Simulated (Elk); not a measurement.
**Collinear magnetic orders of NaFeO2 with Elk**

Does NaFeO2 prefer parallel or opposed moments, or none?

Calculated with Elk 11.2.3 (patched build); PBE with U = 4.50 eV on Fe d; all-electron APW+lo, Dirac cores, scalar-relativistic bands.

## 1. The structure

It takes space group R-3m (No. 166, trigonal). The conventional cell has a = 3.018 Å, b = 3.018 Å, c = 16.011 Å, α = 90.00°, β = 90.00°, γ = 120.00°. Nearest to Na lie 6 O at 2.35 Å. Nearest to Fe lie 6 O at 2.06 Å. Nearest to O lie 3 Fe at 2.06 Å and 3 Na at 2.35 Å. Farther neighbours and most contacts between anions are not listed.

As a file:

```cif
data_structure
_symmetry_space_group_name_H-M 'R-3m:H'
_symmetry_Int_Tables_number 166
_cell_length_a 3.0180
_cell_length_b 3.0180
_cell_length_c 16.0112
_cell_angle_alpha 90.000
_cell_angle_beta 90.000
_cell_angle_gamma 120.000
_cell_volume 126.30
loop_
_atom_site_label
_atom_site_type_symbol
_atom_site_symmetry_multiplicity
_atom_site_Wyckoff_symbol
_atom_site_fract_x
_atom_site_fract_y
_atom_site_fract_z
_atom_site_occupancy
Na1 Na 3 a 0.00000 0.00000 0.00000 1
Fe1 Fe 3 b 0.33333 0.66667 0.16667 1
O1 O 6 c 0.66667 0.33333 0.09847 1
```

The cell comes from a database of computed structures and need not be the stable phase.

## 2. Order 1, typed as ferro +

The parallel start comes first: it fits the smallest cell, keeps the most symmetry and shows whether parallel moments form. A Hubbard U of customary size acts on the open shell; it was not fitted to this crystal.

The last three numbers of an atom's line are a seed field in its sphere. It points against the wanted moment and shrinks by the factor reducebf each loop.

elk.in

```
tasks
  0

xctype
  20

rgkmax
  7.0

nempty
  8

swidth
  0.001837

reducebf
  0.6

epsengy
  1e-05

maxscl
  100

lmaxi
  3

lmaxo
  10

lmaxapw
  10

spinpol
  .true.

sppath
  './'

avec
  2.85160238103 1.64637340224 10.08557172727
  -2.85160238103 1.64637340224 10.08557172727
  0.00000000000 -3.29274680447 10.08557172727

atoms
  3
  'Na.in'
  1
  0.0000000000 0.0000000000 0.0000000000   0.000000 0.000000 0.000000
  'Fe.in'
  1
  0.5000000000 0.5000000000 0.5000000000   0.000000 0.000000 -0.400000
  'O.in'
  2
  0.7651388400 0.7651388400 0.7651388400   0.000000 0.000000 0.000000
  0.2348611600 0.2348611600 0.2348611600   0.000000 0.000000 0.000000

ngridk
  10 10 10

dft+u
  1 1
  2 2 0.165372 0.000000
```

Command:

```bash
OMP_NUM_THREADS=16 elk
```

Numbers of over 12 decimals in the logs are rounded to 6 here.

The program printed:

```text
Warning(init1): few empty states an atom for a second variation :    8.000000000
 they are its basis, with spin, DFT+U, afieldc (12 by default), in Hartree-Fock and RDMFT; 30 and more for pressures

--- INFO.OUT ---
┌─────────────────────────┐
│ Elk code version 11.2.3 │
└─────────────────────────┘

All units are atomic (Hartree, Bohr, etc.)

┌─────────────────────────────────────────────────┐
│ Ground-state run starting from atomic densities │
└─────────────────────────────────────────────────┘

Lattice vectors :
   2.851602381       1.646373402       10.08557173
  -2.851602381       1.646373402       10.08557173
   0.000000000      -3.292746804       10.08557173

Reciprocal lattice vectors :
   1.101693797      0.6360632101      0.2076625063
  -1.101693797      0.6360632101      0.2076625063
 -0.3866340579E-16  -1.272126420      0.2076625063

Unit cell volume      :    284.0985929
Brillouin zone volume :   0.8731131362

Muffin-tin inner radius fraction :   0.1000000000E-01

Nuclei treated as point charges

Species : 1 (Na)
 parameters loaded from : Na.in
 name : sodium
 nuclear charge    :   -11.00000000
 electronic charge :    11.00000000
 atomic mass :    41907.78703
 muffin-tin radius :    2.200000000
 number of radial points in muffin-tin :    793
 inner part over the whole radius :   0.9883648912E-02
 number on inner part of muffin-tin    :    551
 approximate nuclear radius :   0.5574345702E-04
 number of mesh points to nuclear radius :    238
 atomic positions (lattice), magnetic fields (Cartesian) :
  1 :   0.00000000  0.00000000  0.00000000    0.00000000  0.00000000  0.00000000

Species : 2 (Fe)
 parameters loaded from : Fe.in
 name : iron
 nuclear charge    :   -26.00000000
 electronic charge :    26.00000000
 atomic mass :    101799.2075
 muffin-tin radius :    2.191894350
 number of radial points in muffin-tin :    993
 inner part over the whole radius :   0.9851478545E-02
 number on inner part of muffin-tin    :    698
 approximate nuclear radius :   0.7160107270E-04
 number of mesh points to nuclear radius :    333
 atomic positions (lattice), magnetic fields (Cartesian) :
  1 :   0.50000000  0.50000000  0.50000000    0.00000000  0.00000000 -0.40000000

Species : 3 (O)
 parameters loaded from : O.in
 name : oxygen
 nuclear charge    :   -8.000000000
 electronic charge :    8.000000000
 atomic mass :    29165.12205
 muffin-tin radius :    1.643920763
 number of radial points in muffin-tin :    593
 inner part over the whole radius :   0.9994182671E-02
 number on inner part of muffin-tin    :    407
 approximate nuclear radius :   0.5115538663E-04
 number of mesh points to nuclear radius :    174
 atomic positions (lattice), magnetic fields (Cartesian) :
  1 :  -0.23486116 -0.23486116 -0.23486116    0.00000000  0.00000000  0.00000000
  2 :   0.23486116  0.23486116  0.23486116    0.00000000  0.00000000  0.00000000

Total number of atoms per unit cell :    4
Total muffin-tin volume :    125.9319988
 ratio of muffin-tin to unit cell volume :   0.4432686467

Spin treatment :
 spin-polarised
 global magnetic field (Cartesian) :    0.000000000       0.000000000       0.000000000
 collinear magnetisation in z-direction

Number of Bravais lattice symmetries :   12
Number of crystal symmetries         :   12
Crystal has inversion symmetry
Real symmetric eigensolver will be used

k-point grid :     10    10    10
k-point offset :    0.000000000       0.000000000       0.000000000
k-point set is reduced with full crystal symmetry group
Total number of k-points :      116

Muffin-tin radius times maximum |G+k| :    7.000000000
 using average radius
Maximum |G+k| for APW functions       :    3.645958722
Maximum (1/2)|G+k|²                   :    6.646507501
Maximum |G| for potential and density :    12.00000000
Constant for pseudocharge density :    7
 order of it for each species :   14  14  14
 order of it for pair densities of each species (exact exchange by exxq0 0: 18) :   13  13   5
Radial integration step length :    1

G-vector grid sizes :     42    42    42
Number of G-vectors :     8271

Maximum angular momentum used for
 APW functions            :   10
 outer part of muffin-tin :   10
 inner part of muffin-tin :    3

Total nuclear charge    :   -53.00000000
Total core charge       :    16.00000000
Total valence charge    :    37.00000000
Total excess charge     :    0.000000000
Total electronic charge :    53.00000000

Effective Wigner radius, rₛ :    1.085679243

Number of empty states         :     32
Total number of valence states :    102
Total number of core states    :     16

Third-order local-orbitals added for an l without core states : T
Total number of local-orbitals :     50

Exchange-correlation functional :     20     0     0
 Perdew-Burke-Ernzerhof, Phys. Rev. Lett. 77, 3865 (1996)
 gradient requirement :    1
 generalised gradient approximation (GGA)

DFT+U calculation
 fully localised limit (FLL)
 see Phys. Rev. B 52, R5467 (1995)
 species : 2 (Fe), l = 2, U =   0.16537200, J =   0.00000000

Smearing type :    3
 Fermi-Dirac
Smearing width :   0.1837000000E-02
Effective electronic temperature (K) :    580.0787206

Mixing type :    3
 Broyden mixing, J. Phys. A: Math. Gen. 17, L317 (1984)

Kohn-Sham potential initialised from atomic data

┌──────────────────────────────┐
│ Self-consistent loop started │
└──────────────────────────────┘

┌─────────────────┐
│ Loop number : 1 │
└─────────────────┘

Energies :
 Fermi                       :     0.101364
 sum of occupied eigenvalues :     -903.48408277792
 electron kinetic            :      1601.5981155064
 core electron kinetic       :      1379.3350473645
 Coulomb                     :     -3099.9245321239
 Coulomb potential           :     -2393.7193927877
 nuclear-nuclear             :     -261.89860320121
 electron-nuclear            :     -3291.2291182318
 Hartree                     :      453.20318930909
 Madelung                    :     -1903.0648357300
 xc potential                :     -111.13883029682
 xc effective B-field        :    -0.376067
 external B-field            :      0.000000
 exchange                    :     -85.506730121630
 correlation                 :     -2.113229
 DFT+U                       :     0.361602
 electron entropic           :    -0.85473741090829E-03
 total energy                :     -1585.5856285527
 (external B-field energy excluded from total)

Density of states at Fermi energy :    71.74349602
 (states/Hartree/unit cell)

Estimated indirect band gap :   0.7444953421E-03
 from k-point 31 to k-point 79
Estimated direct band gap   :   0.1877093989E-02
 at k-point 79

Charges :
 core                        :    16.00000000
[...]
total calculated charge     :    53.00000379
 total charge                :    53.00000000
 error                       :   0.3785192455E-05

Moments :
 interstitial                :   0.2310471568
 muffin-tins
  species : 1 (Na)
   atom 1                    :   0.9870686892E-02
  species : 2 (Fe)
   atom 1                    :    4.247986634
  species : 3 (O)
   atom 1                    :   0.1548952390
   atom 2                    :   0.1548952390
 total in muffin-tins        :    4.567647799
 total moment                :    4.798694956

┌─────────────────┐
│ Loop number : 2 │
└─────────────────┘

Energies :
 Fermi                       :     0.90651968481897E-01
 sum of occupied eigenvalues :     -903.81684359546
 electron kinetic            :      1600.5444328427
 core electron kinetic       :      1378.6540657059
 Coulomb                     :     -3100.3509297342
 Coulomb potential           :     -2393.7178896937
 nuclear-nuclear             :     -261.89860320121
 electron-nuclear            :     -3292.0785404154
 Hartree                     :      453.62621388244
 Madelung                    :     -1903.4919848874
 xc potential                :     -110.30279585914
 xc effective B-field        :    -0.428801
 external B-field            :      0.000000
 exchange                    :     -85.594210700087
 correlation                 :     -2.109828
 DFT+U                       :     0.378863
 electron entropic           :    -0.42955095895927E-11
 total energy                :     -1587.1316730788
 (external B-field energy excluded from total)

Density of states at Fermi energy :   0.5502207350E-07
 (states/Hartree/unit cell)

Estimated indirect band gap :   0.9714386442E-01
 from k-point 111 to k-point 31
Estimated direct band gap   :   0.9876838168E-01
 at k-point 31

Charges :
 core                        :    16.00000000
 valence                     :    37.00000000
 interstitial                :    3.724022128
 muffin-tins (core leakage)
  species : 1 (Na)
   atom 1                    :    10.08853891     ( -0.9715865801E-07)
  species : 2 (Fe)
   atom 1                    :    23.54820727     ( -0.2206028071E-06)
  species : 3 (O)
   atom 1                    :    7.819615843     ( -0.2108627633E-06)
   atom 2                    :    7.819615843     ( -0.2108627633E-06)
 total in muffin-tins        :    49.27597787
 total calculated charge     :    53.00000409
 total charge                :    53.00000000
 error                       :   0.4090957113E-05

Moments :
 interstitial                :   0.2175213173
 muffin-tins
  species : 1 (Na)
   atom 1                    :   0.7270913051E-02
  species : 2 (Fe)
   atom 1                    :    4.526693848
  species : 3 (O)
   atom 1                    :   0.1242573632
   atom 2                    :   0.1242573632
 total in muffin-tins        :    4.782479488
 total moment                :    5.000000805

RMS change in Kohn-Sham potential (target) :    2.539788286     (  0.1000000000E-05)
Absolute change in total energy (target)   :    1.546044526     (  0.1000000000E-04)

[... loops 3 to 21 left out ...]

┌──────────────────┐
│ Loop number : 22 │
└──────────────────┘

Energies :
 Fermi                       :     0.189702
 sum of occupied eigenvalues :     -899.46663476855
 electron kinetic            :      1602.7429178426
 core electron kinetic       :      1379.1342500798
 Coulomb                     :     -3101.3565092332
 Coulomb potential           :     -2388.9066636026
 nuclear-nuclear             :     -261.89860320121
 electron-nuclear            :     -3298.8125993962
 Hartree                     :      459.35469336424
 Madelung                    :     -1906.9031774319
 xc potential                :     -112.91830046869
 xc effective B-field        :    -0.384588
 external B-field            :      0.000000
 exchange                    :     -85.394207007166
 correlation                 :     -2.127658
 DFT+U                       :     0.402088
 electron entropic           :    -0.18299228343223E-09
 total energy                :     -1585.7333684458
 (external B-field energy excluded from total)

Density of states at Fermi energy :   0.2919018826E-05
 (states/Hartree/unit cell)

Estimated indirect band gap :   0.5920625839E-01
 from k-point 111 to k-point 31
Estimated direct band gap   :   0.6489744779E-01
 at k-point 31

Charges :
 core                        :    16.00000000
 valence                     :    37.00000000
 interstitial                :    4.083049548
 muffin-tins (core leakage)
  species : 1 (Na)
   atom 1                    :    10.13744141     ( -0.9715865446E-07)
  species : 2 (Fe)
   atom 1                    :    24.17352628     ( -0.2206033400E-06)
  species : 3 (O)
   atom 1                    :    7.302991382     ( -0.2086887636E-06)
   atom 2                    :    7.302991382     ( -0.2086887636E-06)
 total in muffin-tins        :    48.91695045
 total calculated charge     :    53.00000403
 total charge                :    53.00000000
 error                       :   0.4026368458E-05

Moments :
 interstitial                :   0.1746161006
 muffin-tins
  species : 1 (Na)
   atom 1                    :   0.1074417021E-01
  species : 2 (Fe)
   atom 1                    :    4.235853429
  species : 3 (O)
   atom 1                    :   0.2893939290
   atom 2                    :   0.2893939290
 total in muffin-tins        :    4.825385458
 total moment                :    5.000001558

RMS change in Kohn-Sham potential (target) :   0.1829827971E-06 (  0.1000000000E-05)
Absolute change in total energy (target)   :   0.5188559271E-05 (  0.1000000000E-04)

Convergence targets achieved

┌──────────────────┐
│ Loop number : 23 │
└──────────────────┘

Energies :
 Fermi                       :     0.189702
 sum of occupied eigenvalues :     -899.46663275121
 electron kinetic            :      1602.7429186247
 core electron kinetic       :      1379.1342538446
 Coulomb                     :     -3101.3565045747
 Coulomb potential           :     -2388.9066724515
 nuclear-nuclear             :     -261.89860320121
 electron-nuclear            :     -3298.8125811794
 Hartree                     :      459.35467980585
 Madelung                    :     -1906.9031683490
 xc potential                :     -112.91829070697
 xc effective B-field        :    -0.384588
 external B-field            :      0.000000
 exchange                    :     -85.394206703739
 correlation                 :     -2.127658
 DFT+U                       :     0.402088
 electron entropic           :    -0.18298757220653E-09
 total energy                :     -1585.7333627207
 (external B-field energy excluded from total)

Density of states at Fermi energy :   0.2918939404E-05
 (states/Hartree/unit cell)

Estimated indirect band gap :   0.5920636943E-01
 from k-point 111 to k-point 31
Estimated direct band gap   :   0.6489755752E-01
 at k-point 31

Charges :
 core                        :    16.00000000
 valence                     :    37.00000000
 interstitial                :    4.083049673
 muffin-tins (core leakage)
  species : 1 (Na)
   atom 1                    :    10.13744143     ( -0.9715865534E-07)
  species : 2 (Fe)
   atom 1                    :    24.17352533     ( -0.2206033098E-06)
  species : 3 (O)
   atom 1                    :    7.302991786     ( -0.2086888240E-06)
   atom 2                    :    7.302991786     ( -0.2086888240E-06)
 total in muffin-tins        :    48.91695033
 total calculated charge     :    53.00000403
 total charge                :    53.00000000
 error                       :   0.4026370419E-05

Moments :
 interstitial                :   0.1746155856
 muffin-tins
  species : 1 (Na)
   atom 1                    :   0.1074411903E-01
  species : 2 (Fe)
   atom 1                    :    4.235854132
  species : 3 (O)
   atom 1                    :   0.2893938610
   atom 2                    :   0.2893938610
 total in muffin-tins        :    4.825385973
 total moment                :    5.000001558

┌──────────────────────────────┐
│ Self-consistent loop stopped │
└──────────────────────────────┘

Wrote STATE.OUT
```

Run time: 7.1 min. Hardware: 16 threads of Arm Neoverse V1, shared host; peak memory 1.5 GiB; 83 min of CPU time.

Spin moment in the muffin-tin sphere by atom:

```
atom  spin moment in the muffin-tin sphere (μB)
 Na1                                       0.01
 Fe2                                       4.24
  O3                                       0.29
  O4                                       0.29
```

Read from the output:

| Item | Value |
| --- | --- |
| density of states at the Fermi level | 1.07e-7 states/eV/cell |
| moment between the spheres | 0.1746 μB |
| magnetization | 5.000 μB |
| final state | ferromagnetic |

After 23 cycles the largest moment stands at 4.24 μB.

[end of part 1 of 2]

[Logs and program files are shortened in this print: banners, set-up blocks, solver, clock and traceback lines can be left out without a mark of their own.]

[Logs are printed without paths, hosts, clocks, repeated set-up lines and the standing remarks that a program may print on its own settings, such as how far it seeks lower states.]

[Hosts, paths, dates, database ids (printed as entryN), source tags and the programs' standing remarks are cut or masked in the printed files.]

[Where a cell is said to come from a database of computed structures, the database is the Materials Project.]
